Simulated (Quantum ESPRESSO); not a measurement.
# Moments of BaVO3 from a parallel start

Does BaVO3 keep a moment from a parallel start?

Program: Quantum ESPRESSO 7.5. Level of theory: LDA with U = 3.2 eV on V d (ortho-atomic projectors); plane waves with GBRV 1.5 LDA potentials, no spin-orbit coupling. Results are calculated unless marked as measured.

**1. The structure**

It takes space group Pm-3m (No. 221, cubic). The conventional cell has a = 3.982 Å, b = 3.982 Å, c = 3.982 Å, α = 90.00°, β = 90.00°, γ = 90.00°. Nearest to Ba lie 12 O at 2.82 Å. V has 6 O at 1.99 Å nearest. Nearest to O lie 2 V at 1.99 Å and 4 Ba at 2.82 Å. Farther neighbours and most contacts between anions are not listed.

Structure file:

```cif
data_structure
_symmetry_space_group_name_H-M 'Pm-3m'
_symmetry_Int_Tables_number 221
_cell_length_a 3.9825
_cell_length_b 3.9825
_cell_length_c 3.9825
_cell_angle_alpha 90.000
_cell_angle_beta 90.000
_cell_angle_gamma 90.000
_cell_volume 63.16
loop_
_atom_site_label
_atom_site_type_symbol
_atom_site_symmetry_multiplicity
_atom_site_Wyckoff_symbol
_atom_site_fract_x
_atom_site_fract_y
_atom_site_fract_z
_atom_site_occupancy
Ba1 Ba 1 a 0.00000 0.00000 0.00000 1
V1 V 1 b 0.50000 0.50000 0.50000 1
O1 O 3 c 0.50000 0.00000 0.50000 1
```

The cell comes from Materials Project 2023-11-01, a database of computed structures, and need not be the stable phase.

**2. Run 1, typed as ferro +**

The signs are those of the starting moments on the seeded atoms, the atoms that are given a moment.

The input, pw.in:

```
&CONTROL
  calculation = 'scf'
  prefix = 'pwscf'
  outdir = './tmp'
  pseudo_dir = './pseudo'
  disk_io = 'nowf'
/
&SYSTEM
  ibrav = 0
  nat = 5
  ntyp = 3
  ecutwfc = 40
  ecutrho = 280
  nbnd = 31
  occupations = 'smearing'
  smearing = 'fd'
  degauss = 0.00367493
  nspin = 2
  starting_magnetization(1) = 0
  starting_magnetization(2) = 0.1538
  starting_magnetization(3) = 0
/
&ELECTRONS
  conv_thr = 1d-08
  electron_maxstep = 150
  mixing_beta = 0.3
/
ATOMIC_SPECIES
Ba    137.3270 ba_lda_v1.uspp.F.UPF
V      50.9415 v_lda_v1.4.uspp.F.UPF
O      15.9990 o_lda_v1.2.uspp.F.UPF
CELL_PARAMETERS angstrom
   3.9824850000    0.0000000000    0.0000000000
   0.0000000000    3.9824850000    0.0000000000
   0.0000000000    0.0000000000    3.9824850000
ATOMIC_POSITIONS crystal
Ba      0.0000000000    0.0000000000    0.0000000000
V       0.5000000000    0.5000000000    0.5000000000
O       0.5000000000    0.0000000000    0.5000000000
O       0.0000000000    0.5000000000    0.5000000000
O       0.5000000000    0.5000000000    0.0000000000
K_POINTS automatic
6 6 6 0 0 0
HUBBARD {ortho-atomic}
U V-3d 3.2000
```

Started as:

```sh
OMP_NUM_THREADS=1 mpirun -n 2 pw.x -nk 2 -in pw.in > pw.out
```

The program printed:

```text
Program PWSCF v.7.5 starts

     Message from routine setup:
     using ibrav=0 with symmetry is DISCOURAGED, use correct ibrav instead

     K-points division:     npool     =       2
     Subspace diagonalization in iterative solution of the eigenvalue problem:

     G-vector sticks info
     --------------------
     sticks:   dense  smooth     PW     G-vecs:    dense   smooth      PW
     Sum        1265     725    221                33641    14531    2517

     Using Slab Decomposition

     bravais-lattice index     =            0
     lattice parameter (alat)  =       7.5258  a.u.
     unit-cell volume          =     426.2448 (a.u.)^3
     number of atoms/cell      =            5
     number of atomic types    =            3
     number of electrons       =        41.00
     number of Kohn-Sham states=           31
     kinetic-energy cutoff     =      40.0000  Ry
     charge density cutoff     =     280.0000  Ry
     scf convergence threshold =      1.0E-08
     mixing beta               =       0.3000
     number of iterations used =            8  plain     mixing
     Exchange-correlation= SLA  PZ   NOGX NOGC
                           (   1   1   0   0   0   0   0)
     Hubbard projectors: ortho-atomic
     Hubbard parameters of DFT+U (Dudarev formulation) in eV:
     U(V-3d) =  3.2000

     Internal variables: lda_plus_u =T, lda_plus_u_kind = 0

     Internal variables: orbital_resolved =F, hub_pot_fix =F, apply_U = F

     celldm(1)=   7.525806  celldm(2)=   0.000000  celldm(3)=   0.000000
     celldm(4)=   0.000000  celldm(5)=   0.000000  celldm(6)=   0.000000

     crystal axes: (cart. coord. in units of alat)
               a(1) = (   1.000000   0.000000   0.000000 )
               a(2) = (   0.000000   1.000000   0.000000 )
               a(3) = (   0.000000   0.000000   1.000000 )

     reciprocal axes: (cart. coord. in units 2 pi/alat)
               b(1) = (  1.000000  0.000000  0.000000 )
               b(2) = (  0.000000  1.000000  0.000000 )
               b(3) = (  0.000000  0.000000  1.000000 )

     PseudoPot. # 1 for Ba read from file:
     ba_lda_v1.uspp.F.UPF
     Pseudo is Ultrasoft + core correction, Zval = 10.0
     Generated by new atomic code, or converted to UPF format
     Using radial grid of  907 points,  7 beta functions with:
                l(1) =   0
                l(2) =   0
                l(3) =   1
                l(4) =   1
                l(5) =   2
                l(6) =   2
                l(7) =   3
     Q(r) pseudized with  6 coefficients,  rinner =    1.700   1.700   1.700
                                                       1.700   1.700   1.700
                                                       1.700

     PseudoPot. # 2 for V  read from file:
     v_lda_v1.4.uspp.F.UPF
     Pseudo is Ultrasoft + core correction, Zval = 13.0
     Generated by new atomic code, or converted to UPF format
     Using radial grid of  853 points,  6 beta functions with:
                l(1) =   0
                l(2) =   0
                l(3) =   1
                l(4) =   1
                l(5) =   2
                l(6) =   2
     Q(r) pseudized with  8 coefficients,  rinner =    1.100   1.100   1.100
                                                       1.100   1.100

     PseudoPot. # 3 for O  read from file:
     o_lda_v1.2.uspp.F.UPF
     Pseudo is Ultrasoft + core correction, Zval =  6.0
     Generated by new atomic code, or converted to UPF format
     Using radial grid of  737 points,  5 beta functions with:
                l(1) =   0
                l(2) =   0
                l(3) =   1
                l(4) =   1
                l(5) =   2
     Q(r) pseudized with  8 coefficients,  rinner =    0.900   0.900   0.900
                                                       0.900   0.900

     atomic species   valence    mass     pseudopotential
     Ba               10.00   137.32700     Ba( 1.00)
     V                13.00    50.94150     V ( 1.00)
     O                 6.00    15.99900     O ( 1.00)

     Starting magnetic structure
     atomic species   magnetization
     Ba              0.000
     V               0.154
     O               0.000

     48 Sym. Ops., with inversion, found

   Cartesian axes

     site n.     atom                  positions (alat units)
         1        Ba     tau(   1) = (   0.0000000   0.0000000   0.0000000  )
         2        V      tau(   2) = (   0.5000000   0.5000000   0.5000000  )
         3        O      tau(   3) = (   0.5000000   0.0000000   0.5000000  )
         4        O      tau(   4) = (   0.0000000   0.5000000   0.5000000  )
         5        O      tau(   5) = (   0.5000000   0.5000000   0.0000000  )

     number of k points=    20  Fermi-Dirac smearing, width (Ry)=  0.0037
                       cart. coord. in units 2pi/alat
        k(    1) = (   0.0000000   0.0000000   0.0000000), wk =   0.0046296
        k(    2) = (   0.0000000   0.0000000   0.1666667), wk =   0.0277778
        k(    3) = (   0.0000000   0.0000000   0.3333333), wk =   0.0277778
        k(    4) = (   0.0000000   0.0000000  -0.5000000), wk =   0.0138889
        k(    5) = (   0.0000000   0.1666667   0.1666667), wk =   0.0555556
        [... 15 further k-points ...]

     Dense  grid:    33641 G-vectors     FFT dimensions: (  45,  45,  45)

     Smooth grid:    14531 G-vectors     FFT dimensions: (  32,  32,  32)

     Check: negative core charge=   -0.000003
     Generating pointlists ...
     new r_m :   0.2917 (alat units)  2.1951 (a.u.) for type    1
     new r_m :   0.2063 (alat units)  1.5522 (a.u.) for type    2
     new r_m :   0.2063 (alat units)  1.5522 (a.u.) for type    3

     Initial potential from superposition of free atoms

     starting charge      40.9863, renormalised to      41.0000

     negative rho (up, down):  4.842E-02 4.854E-02

     STARTING HUBBARD OCCUPATIONS:

     =================== HUBBARD OCCUPATIONS ===================
     ------------------------ ATOM    2 ------------------------
     Tr[ns(  2)] (up, down, total) =   3.00000  0.00000  3.00000
     Atomic magnetic moment for atom   2 =   3.00000
     [... lines left out ...]
     Number of occupied Hubbard levels =    3.0000

     Atomic wfc used for Hubbard projectors are orthogonalized

     Starting wfcs are   35 randomized atomic wfcs

     Self-consistent Calculation

     iteration #  1     ecut=    40.00 Ry     beta= 0.30
     Davidson diagonalization with overlap
     ethr =  1.00E-02,  avg # of iterations =  3.2

     =================== HUBBARD OCCUPATIONS ===================
     ------------------------ ATOM    2 ------------------------
     Tr[ns(  2)] (up, down, total) =   1.60288  0.43785  2.04073
     Atomic magnetic moment for atom   2 =   1.16502
     [... lines left out ...]
     Number of occupied Hubbard levels =    2.0407

     negative rho (up, down):  4.737E-02 4.753E-02

     total energy              =    -312.17796476 Ry
     estimated scf accuracy    <       2.02839105 Ry

     total magnetization       =     1.00 Bohr mag/cell
     absolute magnetization    =     1.31 Bohr mag/cell

     iteration #  2     ecut=    40.00 Ry     beta= 0.30
     Davidson diagonalization with overlap
     ethr =  4.95E-03,  avg # of iterations =  2.0

     negative rho (up, down):  4.673E-02 4.693E-02

     total energy              =    -312.53507681 Ry
     estimated scf accuracy    <       0.50158088 Ry

     total magnetization       =     1.00 Bohr mag/cell
     absolute magnetization    =     1.88 Bohr mag/cell

     iteration #  3     ecut=    40.00 Ry     beta= 0.30
     Davidson diagonalization with overlap
     ethr =  1.22E-03,  avg # of iterations =  2.3

     negative rho (up, down):  4.601E-02 4.625E-02

     total energy              =    -312.61898029 Ry
     estimated scf accuracy    <       0.08011105 Ry

     total magnetization       =     1.00 Bohr mag/cell
     absolute magnetization    =     1.46 Bohr mag/cell

     [... further iterations left out ...]

     iteration # 10     ecut=    40.00 Ry     beta= 0.30
     Davidson diagonalization with overlap
     ethr =  1.12E-09,  avg # of iterations =  2.4

     negative rho (up, down):  4.437E-02 4.595E-02

     total energy              =    -312.63506834 Ry
     estimated scf accuracy    <       0.00000313 Ry

     total magnetization       =     1.00 Bohr mag/cell
     absolute magnetization    =     1.60 Bohr mag/cell

     iteration # 11     ecut=    40.00 Ry     beta= 0.30
     Davidson diagonalization with overlap
     ethr =  1.12E-09,  avg # of iterations =  2.0

     negative rho (up, down):  4.437E-02 4.595E-02

     total energy              =    -312.63506861 Ry
     estimated scf accuracy    <       0.00000007 Ry

     total magnetization       =     1.00 Bohr mag/cell
     absolute magnetization    =     1.60 Bohr mag/cell

     iteration # 12     ecut=    40.00 Ry     beta= 0.30
     Davidson diagonalization with overlap
     ethr =  1.82E-10,  avg # of iterations =  1.3

     negative rho (up, down):  4.437E-02 4.595E-02

     total energy              =    -312.63506861 Ry
     estimated scf accuracy    <       0.00000001 Ry

     total magnetization       =     1.00 Bohr mag/cell
     absolute magnetization    =     1.60 Bohr mag/cell

     iteration # 13     ecut=    40.00 Ry     beta= 0.30
     Davidson diagonalization with overlap
     ethr =  3.39E-11,  avg # of iterations =  1.4

     negative rho (up, down):  4.437E-02 4.595E-02

     Magnetic moment per site  (integrated on atomic sphere of radius R)
     atom   1 (R=0.292)  charge=  6.8278  magn= -0.0051
     atom   2 (R=0.206)  charge=  9.6605  magn=  0.9974
     atom   3 (R=0.206)  charge=  5.4246  magn= -0.0887
     atom   4 (R=0.206)  charge=  5.4246  magn= -0.0887
     atom   5 (R=0.206)  charge=  5.4246  magn= -0.0887

     End of self-consistent calculation

     =================== HUBBARD OCCUPATIONS ===================
     ------------------------ ATOM    2 ------------------------
     Tr[ns(  2)] (up, down, total) =   2.28630  0.96202  3.24832
     Atomic magnetic moment for atom   2 =   1.32427
     [... lines left out ...]
     Number of occupied Hubbard levels =    3.2483

     [... lines left out ...]
     the Fermi energy is    11.5745 ev

!    total energy              =    -312.63506861 Ry
     estimated scf accuracy    <          2.5E-10 Ry
     smearing contrib. (-TS)   =      -0.00174332 Ry
     internal energy E=F+TS    =    -312.63332529 Ry

     The total energy is F=E-TS. E is the sum of the following terms:
     one-electron contribution =     -95.02081148 Ry
     hartree contribution      =      71.27989258 Ry
     xc contribution           =     -68.73194763 Ry
     ewald contribution        =    -220.38745549 Ry
     Hubbard energy            =       0.22699673 Ry

     total magnetization       =     1.00 Bohr mag/cell
     absolute magnetization    =     1.60 Bohr mag/cell

     convergence has been achieved in  13 iterations

=------------------------------------------------------------------------------=
   JOB DONE.
=------------------------------------------------------------------------------=
```

It took 27 s on 2 MPI ranks of Arm Neoverse V1, shared host; peak memory 0.39 GiB.

Spin moment in the atom's sphere by atom:

```
atom  spin moment in the atom's sphere (μB)
 Ba1                                 -0.005
  V2                                  0.997
  O3                                 -0.089
  O4                                 -0.089
  O5                                 -0.089
```

This step gave:

- smearing term TS: 0.02372 eV
- magnetization: 1 μB
- absolute magnetization: 1.599 μB
- final state: ferromagnetic

**3. Run 2, typed as no spin polarisation**

pw.in: that of step 2 with these lines changed.

```diff
@@ -13,3 +13,3 @@
   ecutrho = 280
-  nbnd = 31
+  nbnd = 30
   occupations = 'smearing'
@@ -17,6 +17,2 @@
   degauss = 0.00367493
-  nspin = 2
-  starting_magnetization(1) = 0
-  starting_magnetization(2) = 0.1538
-  starting_magnetization(3) = 0
 /
```

The program printed:

```text
[banner, memory and clock lines left out]
Program PWSCF v.7.5 starts

     Message from routine setup:
     using ibrav=0 with symmetry is DISCOURAGED, use correct ibrav instead

     bravais-lattice index     =            0
     lattice parameter (alat)  =       7.5258  a.u.
     unit-cell volume          =     426.2448 (a.u.)^3
     number of atoms/cell      =            5
     number of atomic types    =            3
     number of electrons       =        41.00
     number of Kohn-Sham states=           30
     kinetic-energy cutoff     =      40.0000  Ry
     charge density cutoff     =     280.0000  Ry
     scf convergence threshold =      1.0E-08
     mixing beta               =       0.3000
     number of iterations used =            8  plain     mixing
     Exchange-correlation= SLA  PZ   NOGX NOGC
                           (   1   1   0   0   0   0   0)
     Hubbard projectors: ortho-atomic
     Hubbard parameters of DFT+U (Dudarev formulation) in eV:
     U(V-3d) =  3.2000

     Internal variables: lda_plus_u =T, lda_plus_u_kind = 0

     Internal variables: orbital_resolved =F, hub_pot_fix =F, apply_U = F

     celldm(1)=   7.525806  celldm(2)=   0.000000  celldm(3)=   0.000000
     celldm(4)=   0.000000  celldm(5)=   0.000000  celldm(6)=   0.000000

     crystal axes: (cart. coord. in units of alat)
               a(1) = (   1.000000   0.000000   0.000000 )
               a(2) = (   0.000000   1.000000   0.000000 )
               a(3) = (   0.000000   0.000000   1.000000 )

     reciprocal axes: (cart. coord. in units 2 pi/alat)
               b(1) = (  1.000000  0.000000  0.000000 )
               b(2) = (  0.000000  1.000000  0.000000 )
               b(3) = (  0.000000  0.000000  1.000000 )

     PseudoPot. # 1 for Ba read from file:
     ba_lda_v1.uspp.F.UPF
     Pseudo is Ultrasoft + core correction, Zval = 10.0

     PseudoPot. # 2 for V  read from file:
     v_lda_v1.4.uspp.F.UPF
     Pseudo is Ultrasoft + core correction, Zval = 13.0

     PseudoPot. # 3 for O  read from file:
     o_lda_v1.2.uspp.F.UPF
     Pseudo is Ultrasoft + core correction, Zval =  6.0

     atomic species   valence    mass     pseudopotential
     Ba               10.00   137.32700     Ba( 1.00)
     V                13.00    50.94150     V ( 1.00)
     O                 6.00    15.99900     O ( 1.00)

     48 Sym. Ops., with inversion, found

   Cartesian axes

     site n.     atom                  positions (alat units)
         1        Ba     tau(   1) = (   0.0000000   0.0000000   0.0000000  )
         2        V      tau(   2) = (   0.5000000   0.5000000   0.5000000  )
         3        O      tau(   3) = (   0.5000000   0.0000000   0.5000000  )
         4        O      tau(   4) = (   0.0000000   0.5000000   0.5000000  )
         5        O      tau(   5) = (   0.5000000   0.5000000   0.0000000  )

     number of k points=    20  Fermi-Dirac smearing, width (Ry)=  0.0037
                       cart. coord. in units 2pi/alat
        k(    1) = (   0.0000000   0.0000000   0.0000000), wk =   0.0092593
        k(    2) = (   0.0000000   0.0000000   0.1666667), wk =   0.0555556
        k(    3) = (   0.0000000   0.0000000   0.3333333), wk =   0.0555556
        k(    4) = (   0.0000000   0.0000000  -0.5000000), wk =   0.0277778
        k(    5) = (   0.0000000   0.1666667   0.1666667), wk =   0.1111111
        [... 15 further k-points ...]

     Dense  grid:    33641 G-vectors     FFT dimensions: (  45,  45,  45)

     Smooth grid:    14531 G-vectors     FFT dimensions: (  32,  32,  32)

     Check: negative core charge=   -0.000003

     Initial potential from superposition of free atoms

     starting charge      40.9863, renormalised to      41.0000

     negative rho (up, down):  9.696E-02 0.000E+00

     STARTING HUBBARD OCCUPATIONS:

     =================== HUBBARD OCCUPATIONS ===================
     ------------------------ ATOM    2 ------------------------
     Tr[ns(  2)] =   3.00000
     [... lines left out ...]
     Number of occupied Hubbard levels =    3.0000

     Atomic wfc used for Hubbard projectors are orthogonalized

     Starting wfcs are   35 randomized atomic wfcs

     Self-consistent Calculation

     iteration #  1     ecut=    40.00 Ry     beta= 0.30
     Davidson diagonalization with overlap
     ethr =  1.00E-02,  avg # of iterations =  2.0

     =================== HUBBARD OCCUPATIONS ===================
     ------------------------ ATOM    2 ------------------------
     Tr[ns(  2)] =   1.99955
     [... lines left out ...]
     Number of occupied Hubbard levels =    1.9996

     negative rho (up, down):  9.483E-02 0.000E+00

     total energy              =    -312.13100952 Ry
     estimated scf accuracy    <       2.10035005 Ry

     iteration #  2     ecut=    40.00 Ry     beta= 0.30
     Davidson diagonalization with overlap
     ethr =  5.12E-03,  avg # of iterations =  2.0

     negative rho (up, down):  9.366E-02 0.000E+00

     total energy              =    -312.48510222 Ry
     estimated scf accuracy    <       0.69352922 Ry

     [... further iterations left out ...]

     iteration # 11     ecut=    40.00 Ry     beta= 0.30
     Davidson diagonalization with overlap
     ethr =  2.65E-09,  avg # of iterations =  1.5

     negative rho (up, down):  8.900E-02 0.000E+00

     total energy              =    -312.61683826 Ry
     estimated scf accuracy    <       0.00000007 Ry

     iteration # 12     ecut=    40.00 Ry     beta= 0.30
     Davidson diagonalization with overlap
     ethr =  1.60E-10,  avg # of iterations =  1.6

     negative rho (up, down):  8.900E-02 0.000E+00

     End of self-consistent calculation

     =================== HUBBARD OCCUPATIONS ===================
     ------------------------ ATOM    2 ------------------------
     Tr[ns(  2)] =   3.28728
     [... lines left out ...]
     Number of occupied Hubbard levels =    3.2873
     [... lines left out ...]
     the Fermi energy is    11.8789 ev

!    total energy              =    -312.61683825 Ry
     estimated scf accuracy    <          9.0E-09 Ry
     smearing contrib. (-TS)   =      -0.00139838 Ry
     internal energy E=F+TS    =    -312.61543988 Ry

     The total energy is F=E-TS. E is the sum of the following terms:
     one-electron contribution =     -94.97398957 Ry
     hartree contribution      =      71.16272934 Ry
     xc contribution           =     -68.67525961 Ry
     ewald contribution        =    -220.38745549 Ry
     Hubbard energy            =       0.25853545 Ry

     convergence has been achieved in  12 iterations
```

Wall time 14 s (2 MPI ranks); peak memory 0.22 GiB; 28 s of CPU time.

Read from the output:

```yaml
smearing_term_ts: 0.01903 eV
final_state: non-magnetic (no spin polarisation)
```

[end of part 1 of 2]

[Logs and program files are shortened in this print: banners, set-up blocks, solver, clock and traceback lines can be left out without a mark of their own.]

[Logs are printed without paths, hosts, clocks, repeated set-up lines and the standing remarks that a program may print on its own settings, such as how far it seeks lower states.]

[Hosts, paths, dates, database ids (printed as entryN), source tags and the programs' standing remarks are cut or masked in the printed files.]

[Where a cell is said to come from a database of computed structures, the database is the Materials Project.]
